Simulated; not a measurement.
# MoS2 (layers cut from the bulk crystal): band gap by G0W0 on PBEsol, part 2 of 2

Aim: the quasiparticle gap of MoS2 (layers cut from the bulk crystal), starting from PBEsol.

PBEsol, then G0W0 on it, plane waves, PAW. Known limits of the many-body steps: not at the basis limit; coarse mesh for a sheet; no spin-orbit coupling.

So far. Step 3 (Bands along the symmetry lines): The gap is indirect, with the least direct gap 0.78 eV higher.

### Step 4. The quasiparticle correction

G0W0 replaces the xc potential by the self-energy, built once from these orbitals. Only a window of levels is corrected, while the sums run over the empty bands that the input names.

This step: G0W0 on PBEsol, plane waves, PAW.

File input.yaml:

```yaml
crystal:
  lattice:
    - [3.1159354134, 0.0, 0.0]
    - [-1.5579677067, 2.6984792245, 0.0]
    - [0.0, 0.0, 41.1]
  atoms:
    - { symbol: S, position: [0.75, 0.25, 0.3913035807] }
    - { symbol: Mo, position: [0.0833333333, 0.9166666667, 0.4293211698] }
    - { symbol: S, position: [0.75, 0.25, 0.4673199411] }
    - { symbol: S, position: [0.0833333333, 0.9166666667, 0.5326951637] }
    - { symbol: Mo, position: [0.4166666667, 0.5833333333, 0.5706364349] }
    - { symbol: S, position: [0.0833333333, 0.9166666667, 0.6086964193] }
  periodic: [true, true, false]
kpoints:
  mp_grid: { grid: [9, 9, 1] }
hamiltonian:
  xc: pbesol
scf:
  occupations: { method: fixed }
  convergence: { dr2_threshold: 1.0e-10 }
gw:
  n_empty_bands: 459
  ecut_chi: 70.0
  qp_bands: [v2, c2]
  qp_kpoints: band_edges
  screening: { model: contour_deformation }
```

The run is started by

```sh
dft run input.yaml --threads 3 --pin off --max-ram 92160MiB --backend cuda --events-out ev --progress --plain --runs-dir out --devices 1 --max-vram 13GiB
```

Numbers of over 12 decimals in the logs are rounded to 6 here.

The log of the run:

```text
GPUs: using 1 of 1 available (devices: 1).
[...]
GPU FFT provider: cuFFT
GPU libraries: cuBLAS 13.8.2, cuFFT 12.4.0, cuSOLVER 12.3.4
Crystal: 6 atoms, lattice volume = 345.581 Å³
Basis set: ecut = 420 eV, 6701 PW (Γ)
Bands: 32, of which v1, the nominal top of the filled ones, is band 26 counted from 1 (25 counted from 0)
Symmetry: 6 space group operations
[...]
k-points: 12 of 81 (time reversal used)
[...]
GPU buffer pool allocated for 165888 grid points (all kernels)
[...]
SCF iter   1: F=—  HF=-13340.256717 eV  |F-HF|=—  |Δ(HF+E_count)|=         —  Δρ=4.01e-3  dr2=1.22e-1  ethr=1.77e-3  ⟨swp⟩=7.0  Hψ=2312  notcnv=0  defer=42
[...]
SCF iter  15: F=-13340.257615 eV  HF=-13340.257615 eV  |F-HF|=8.91e-11  |Δ(HF+E_count)|=  3.27e-11  Δρ=4.79e-8  dr2=4.18e-11  ethr=1.00e-12  ⟨swp⟩=3.1  Hψ=736  notcnv=0
SCF 1 converged in 15 iterations: F = -13340.257615 eV  dr2 = 4.18e-11
[...]
NSCF: frozen V_eff on 12 k-points, pencils in batches of 32, up to order 128
the band table was solved once the SCF had ended and its energy, with any forces and stress, was formed, with the checks that follow a solve (2170 applications of the Hamiltonian). They found nothing against the state; the energy, forces and stress were not computed again (output.eigenvalues in the input reference)
[...]
G₀W₀ screening: q 1/12
[... further progress lines ...]
[...]
SCF converged after 15 iterations
Free energy (F): -13340.257615 eV
[...]
Internal energy: -13340.257615 eV  (E = F + TS)
E sigma→0 (E₀):  -13340.257615 eV
Fermi energy:    -5.219270 eV
[...]
--- Band table (eV; the first three rows and the last of 12) ---
  k-point 0: bands = [... 22 lower, -7.3257, -7.1940, -6.3161, -5.2193, -3.1083, -3.1083, -2.9707, -2.9707, ... 2 higher]
  k-point 1: bands = [... 22 lower, -7.2448, -6.7743, -6.3383, -5.5757, -3.2865, -3.2612, -3.1605, -3.1111, ... 2 higher]
  k-point 2: bands = [... 22 lower, -7.4616, -6.9575, -6.6865, -6.4543, -3.9053, -3.5047, -3.4570, -3.2542, ... 2 higher]
  k-point 11: bands = [... 22 lower, -8.2939, -8.0266, -6.0086, -5.8765, -4.1065, -4.0040, -3.0630, -3.0041, ... 2 higher]
--- G₀W₀: contour deformation, 7 samples at zero and on the imaginary axis and 2 off it, 81 q-points, 459 empty bands' worth ---
  eigenvalues of the whole cell's RPA ε∞ on this k-mesh (on a slab, of 1 + 4πα/V) = 1.2459, 5.2252, 5.2252; static W/v taken at q = 0 is 0.366664
  gw.qp_kpoints: band_edges: 10 of 12 stored k-points solved, in 1 pass; an edge of the gap read off the rows below is read off those points alone
    valence top: of the k-points left out ik 8 came nearest to being solved in a further pass, in band 26 (counted from 1, as in the quasiparticle table): it holds the edge there only if its correction is more favourable than any solved in that band by at least 0.941 eV; those differ by 0.159 eV
    conduction bottom: of the k-points left out ik 4 came nearest to being solved in a further pass, in band 27 (counted from 1, as in the quasiparticle table): it holds the edge there only if its correction is more favourable than any solved in that band by at least 0.579 eV; those differ by 0.161 eV
    ik  band        ε_KS         Σx   Σc(E_QP)       V_xc       Z   E_QP_lin       E_QP  E_QP is
     0    25     -6.3161   -18.6170     1.1547   -17.5250  0.7307    -6.2535    -6.2534  root
     0    26     -5.2193   -19.3837     0.7698   -18.7362  0.7409    -5.0972    -5.0969  root
     0    27     -3.1083   -13.7586    -3.9395   -18.4405  0.7365    -2.3522    -2.3658  root
     0    28     -3.1083   -13.7586    -3.9395   -18.4405  0.7365    -2.3522    -2.3658  root
     1    25     -6.3383   -18.8445     1.1977   -17.7143  0.7304    -6.2708    -6.2707  root
     1    26     -5.5757   -19.3298     0.9635   -18.4691  0.7397    -5.4730    -5.4728  root
     1    27     -3.2865   -13.5624    -3.9220   -18.1830  0.7312    -2.5743    -2.5878  root
     1    28     -3.2612   -13.7870    -3.9962   -18.5268  0.7376    -2.5035    -2.5175  root
     2    25     -6.6865   -19.2066     1.3574   -17.9329  0.7272    -6.6028    -6.6027  root
     2    26     -6.4543   -19.2796     1.3067   -18.0636  0.7322    -6.3639    -6.3637  root
     2    27     -3.9053   -13.5232    -3.7598   -17.9646  0.7394    -3.2134    -3.2237  root
     2    28     -3.5047   -14.3767    -3.8092   -18.9111  0.7303    -2.7660    -2.7795  root
     3    25     -7.0976   -18.8121     1.4831   -17.3832  0.7259    -7.0435    -7.0434  root
     3    26     -6.8950   -18.9666     1.4761   -17.5483  0.7290    -6.8372    -6.8371  root
     3    27     -3.7470   -14.2148    -4.0479   -19.0163  0.7335    -2.9792    -2.9935  root
     3    28     -3.6709   -15.3908    -4.0375   -20.2499  0.7284    -2.8320    -2.8494  root
     5    25     -6.5086   -19.1994     1.3587   -17.9060  0.7295    -6.4434    -6.4433  root
     5    26     -6.1974   -19.3193     1.2715   -18.1277  0.7353    -6.1176    -6.1175  root
     5    27     -3.8595   -13.4779    -3.6837   -17.8278  0.7393    -3.1836    -3.1934  root
     5    28     -3.5370   -13.6615    -3.8653   -18.2475  0.7364    -2.8034    -2.8162  root
     6    25     -6.8542   -19.6160     1.5312   -18.1729  0.7273    -6.7662    -6.7660  root
     6    26     -6.7458   -19.7483     1.4416   -18.4309  0.7259    -6.6218    -6.6216  root
     6    27     -4.1563   -13.7042    -3.6579   -18.0555  0.7419    -3.4530    -3.4630  root
     6    28     -3.7378   -14.1505    -3.8630   -18.7570  0.7358    -2.9814    -2.9944  root
     7    25     -6.6516   -19.2249     1.3862   -17.9094  0.7328    -6.5810    -6.5809  root
     7    26     -6.5255   -19.3109     1.3677   -18.0240  0.7330    -6.4448    -6.4446  root
     7    27     -3.8371   -14.6326    -3.9354   -19.3373  0.7349    -3.0538    -3.0677  root
     7    28     -3.4586   -15.3632    -4.1197   -20.2965  0.7267    -2.6267    -2.6449  root
     9    25     -6.7125   -19.5979     1.3041   -18.4317  0.7281    -6.5749    -6.5746  root
     9    26     -6.5512   -19.6863     1.2947   -18.5301  0.7289    -6.4132    -6.4128  root
     9    27     -4.0778   -13.9751    -3.6753   -18.3558  0.7416    -3.3620    -3.3725  root
     9    28     -3.4696   -14.0066    -3.9066   -18.6342  0.7338    -2.7350    -2.7486  root
    10    25     -6.3132   -19.1683     0.8805   -18.4504  0.7344    -6.1510    -6.1506  root
    10    26     -6.1723   -19.2609     0.8698   -18.5603  0.7348    -6.0036    -6.0031  root
    10    27     -3.8179   -15.7252    -3.8585   -20.3899  0.7304    -2.9959    -3.0117  root
    10    28     -3.6270   -16.0261    -3.9415   -20.7928  0.7271    -2.7838    -2.8018  root
    11    25     -6.0086   -19.2230     0.5669   -18.8672  0.7363    -5.7982    -5.7975  root
    11    26     -5.8765   -19.2866     0.5544   -18.9491  0.7363    -5.6602    -5.6596  root
    11    27     -4.1065   -16.1633    -3.6850   -20.6754  0.7335    -3.2645    -3.2796  root
    11    28     -4.0040   -16.1754    -3.6706   -20.6739  0.7335    -3.1610    -3.1761  root
```

It took 2.3 min on 1 × NVIDIA H100 80GB HBM3 (shared by 6 runs) with 3 threads of AMD EPYC 7R13 (Zen 3), shared host; peak memory 2.3 GiB.

Numbers from this step:

* bands summed: 485
* plane waves in the screening matrix: 453
* q-points in the mesh: 81
* G0W0 gap on the mesh: 1.634 eV
* k of the valence top: 0, 0, 0
* k of the conduction bottom: 0.1111, 0.2222, 0
* starting gap on the mesh: 1.063 eV
* Z at the valence top: 0.7409
* Z at the conduction bottom: 0.7419
* least direct G0W0 gap on the computed points: 2.380 eV

The gap on the mesh goes from 1.06 eV to 1.63 eV, a correction of +0.57 eV. Between the two edge states, bare exchange in place of the xc potential would open the gap by 5.00 eV, and correlation takes back 4.43 eV. The start differs from the 0.99 eV found before because this mesh misses an edge.

Limits: finite bands, cutoff and mesh; coarse mesh for a sheet; no spin-orbit coupling. v1 is the top filled band, c1 the lowest empty one. The levels before and after the correction (eV, zero at the valence-band top of each column):

```tsv
	conduction bottom	valence top
Kohn-Sham	1.06	0.00
G0W0	1.63	0.00
```

```tsv
	level	occupation	energy (eV)
Kohn-Sham	Γ v2	2	-1.097
Kohn-Sham	Γ v1	2	0.000
Kohn-Sham	Γ c1-c2	0	2.111
Kohn-Sham	(0.111 0.222 0) v2	2	-1.635
Kohn-Sham	(0.111 0.222 0) v1	2	-1.527
Kohn-Sham	(0.111 0.222 0) c1	0	1.063
Kohn-Sham	(0.111 0.222 0) c2	0	1.481
G0W0	Γ v2	2	-1.156
G0W0	Γ v1	2	0.000
G0W0	Γ c1-c2	0	2.731
G0W0	(0.111 0.222 0) v2	2	-1.669
G0W0	(0.111 0.222 0) v1	2	-1.525
G0W0	(0.111 0.222 0) c1	0	1.634
G0W0	(0.111 0.222 0) c2	0	2.102
```

How the two edges are built up, in eV (the quasiparticle level is the starting level plus Σx plus Σc less Vxc):

```tsv
run	edge	start	Σx	Σc	Vxc	Z	QP
G0W0	valence top	-5.22	-19.38	0.77	-18.74	0.74	-5.10
G0W0	conduction bottom	-4.16	-13.70	-3.66	-18.06	0.74	-3.46
```

The mesh misses an edge: the PBEsol gap is 1.06 eV on it and 0.99 eV over path and its own mesh together. Taking the shift of +0.57 eV as rigid gives 1.56 eV for the zone.

### Step 5. What spin-orbit coupling does to the gap

Spin-orbit coupling can split or shift the edges; a non-collinear run measures by how much.

This step: DFT, PBEsol with spin-orbit coupling, plane waves, PAW.

input.yaml, the sections that differ from step 4:

```yaml
kpoints:
  mp_grid: { grid: [9, 9, 1] }
  band_path:
    path:
      - [0.0, 0.0, 0.0]
      - [0.5, 0.0, 0.0]
      - [0.3333333333, 0.3333333333, 0.0]
      - [0.1666666667, 0.1666666667, 0.0]
    npoints: 1
scf:
  occupations: { method: fermi_dirac, width: 0.02 }
  n_extra_bands: 12
magnetization:
  noncollinear: true
  spin_orbit: true
output:
  eigenvalues: true
  forces: true
  stress: true
# crystal, hamiltonian: as in step 4
# gw: removed
```

The log of the run:

```text
[...]
GPUs: using 1 of 1 available (devices: 1).
[...]
non-collinear run that drives no moment, with spin-orbit: no starting moment large enough to seed its density (crystal.atoms[].spin), no starting occupations that ask for one, no magnetisation constraint and no magnetic field, so the semilocal B_xc is pinned to zero
[...]
GPU FFT provider: cuFFT
GPU libraries: cuBLAS 13.8.2, cuFFT 12.4.0, cuSOLVER 12.3.4
Crystal: 6 atoms, lattice volume = 345.581 Å³
Basis set: ecut = 420 eV, 6701 PW (Γ), exchange–correlation on 48×48×576 points (8 copies of the dense FFT grid, shifted against one another)
Bands: 64, of which v1, the nominal top of the filled ones, is band 52 counted from 1 (51 counted from 0)
Symmetry: 6 space group operations + 6 with time reversal
[...]
k-points: 12 of 81 (time reversal used)
Projection manifold: j_resolved (fully-relativistic pseudo-atomic orbitals)
[...]
GPU buffer pool allocated for 165888 grid points (all kernels)
[...]
SCF iter   1: F=—  HF=-13345.290868 eV  |F-HF|=—  |Δ(HF+E_count)|=         —  Δρ=4.72e-2  dr2=1.09e1  dr2_m=0.00e0 (ungated)  ethr=3.10e-3  |M|=0.00e0 ∫|m|=0.00e0 μB  |m|>n=0.0e0 m-floor=0.0e0 τ_xc=0.0e0  β_m=0.30  ⟨swp⟩=11.9  Hψ=5716  notcnv=0
[...]
spin=Noncollinear: Resta preconditioning applied to the charge; magnetization (m_x, m_y, m_z) channels mix plain (no charge-response kernel on spin).
[...]
Absolute magnetization: 0.0000 μB (∫|m|)
  site 0: m = (+0.0000, +0.0000, +0.0000) μB, |m| = 0.0000 μB  (R = 0.98 Å)
  site 1: m = (+0.0000, +0.0000, +0.0000) μB, |m| = 0.0000 μB  (R = 0.98 Å)
  site 2: m = (+0.0000, +0.0000, +0.0000) μB, |m| = 0.0000 μB  (R = 0.98 Å)
  site 3: m = (+0.0000, +0.0000, +0.0000) μB, |m| = 0.0000 μB  (R = 0.98 Å)
  site 4: m = (+0.0000, +0.0000, +0.0000) μB, |m| = 0.0000 μB  (R = 0.98 Å)
  site 5: m = (+0.0000, +0.0000, +0.0000) μB, |m| = 0.0000 μB  (R = 0.98 Å)
Free energy (F): -13342.567600 eV
[...]
Internal energy: -13342.567600 eV  (E = F + TS)
E sigma→0 (E₀):  -13342.567600 eV
Fermi energy:    -4.716138 eV
[...]
--- Forces (eV/Å), atoms counted from 1 ---
  atom   1  S      0.00000000     0.00000000    -0.08080164
  atom   2  Mo    -0.00000000     0.00000000    -0.09779187
  atom   3  S      0.00000000     0.00000000    -0.03218911
  atom   4  S      0.00000000     0.00000000     0.03092293
  atom   5  Mo     0.00000000     0.00000000     0.10140225
  atom   6  S      0.00000000     0.00000000     0.07846536
  max |Σ_I F_I| component: 7.92e-6 eV/Å
--- 2D stress c σ (N/m, compression-positive) ---
        3.819653       0.000000       0.000000
        0.000000       3.819653       0.000000
        0.000000       0.000000       0.000000
  P = ½ c Tr σ = 3.8197 N/m
--- Band table (eV; the first three rows and the last of 12) ---
  k-point 0: bands = [... 48 lower, -6.3101, -6.3101, -5.2163, -5.2163, -3.1476, -3.1476, -3.0735, -3.0735, ... 8 higher]
  k-point 1: bands = [... 48 lower, -6.3363, -6.3306, -5.5749, -5.5720, -3.3072, -3.2978, -3.2489, -3.2474, ... 8 higher]
  k-point 2: bands = [... 48 lower, -6.6864, -6.6803, -6.4573, -6.4465, -3.9099, -3.9028, -3.5135, -3.5127, ... 8 higher]
  k-point 11: bands = [... 48 lower, -6.0790, -5.9467, -5.9361, -5.8035, -4.1101, -4.1083, -4.0069, -4.0051, ... 8 higher]
[key lines of the parts left out:]
SCF converged after 13 iterations
Magnetization: |M| = 0.0000 μB,  M = (+0.0000, +0.0000, +0.0000) μB
```

Run time: 11 s. Hardware: 1 × NVIDIA H100 80GB HBM3 (shared by 6 runs) with 3 threads; peak memory 1.1 GiB.

Numbers from this step:

```yaml
gap: 0.9674 eV
valence_top_at: Γ
conduction_bottom_at: k = (0.167, 0.167, 0.000)
least_direct_gap: 1.693 eV
cell_height: 41.10 Å
thickness_between_outer_atoms: 8.935 Å
ionisation_potential_top_face: 5.275 eV
electron_affinity_top_face: 4.307 eV
```

The gap stands −0.02 eV against PBEsol.

With spin-orbit coupling the PBEsol gap goes from 0.992 eV to 0.967 eV, a change of −0.025 eV, read at the same corners and edge points and on the mesh. Added to the G0W0 gap, 1.563 eV (1.634 eV on the mesh, less 0.071 eV for edges off it), it gives 1.538 eV.

### Step 6. Outcome

```json
{
 "PBEsol gap": "0.99 eV, indirect",
 "G0W0 gap on the mesh": "1.63 eV, from k = Γ to k = (0.111, 0.222, 0.000)",
 "G0W0 gap over the zone (rigid shift)": "1.56 eV",
 "with the spin-orbit change": "1.54 eV",
 "GW settings": "9×9×1 mesh, 459 empty bands, screening to 70 eV",
 "known limits": "not at the basis limit; coarse mesh for a sheet"
}
```

What this shows: G0W0 changes the gap by +0.57 eV, from 1.06 eV to 1.63 eV on the mesh: the valence edge shifts by +0.12 eV and the conduction edge by +0.69 eV on the run's own scale; in a sheet such absolute shifts are far from their band limit. Z is 0.74 and 0.74 at the edges, as usual for well-defined quasiparticles. The GW step took 2.3 min, about 11 times the 12 s of the PBEsol step. The run is at finite bands, cutoff and mesh; with a second rung (209 bands and 38 eV gave 1.58 eV, 485 bands and 70 eV 1.63 eV), a line in one over the bands estimates the limit at 1.67 eV on this mesh. The mesh in the plane is coarse for a sheet; gap and any exciton binding can still move on denser ones.

[Paths, hosts, dates, memory and timing lines, banners, echoed tables and standing remarks are left out of the program output.]

[Logs are printed without paths, hosts, clocks, repeated set-up lines and the standing remarks that a program may print on its own settings, such as how far it seeks lower states.]

[Runs of the session that timed out or met a known fault of the program may be left out.]

[Cells called generated may have been cut or substituted from an entry of the Crystallography Open Database or the Materials Project.]

[Hosts, paths, dates, database ids (printed as entryN), source tags and the programs' standing remarks are cut or masked in the printed files.]
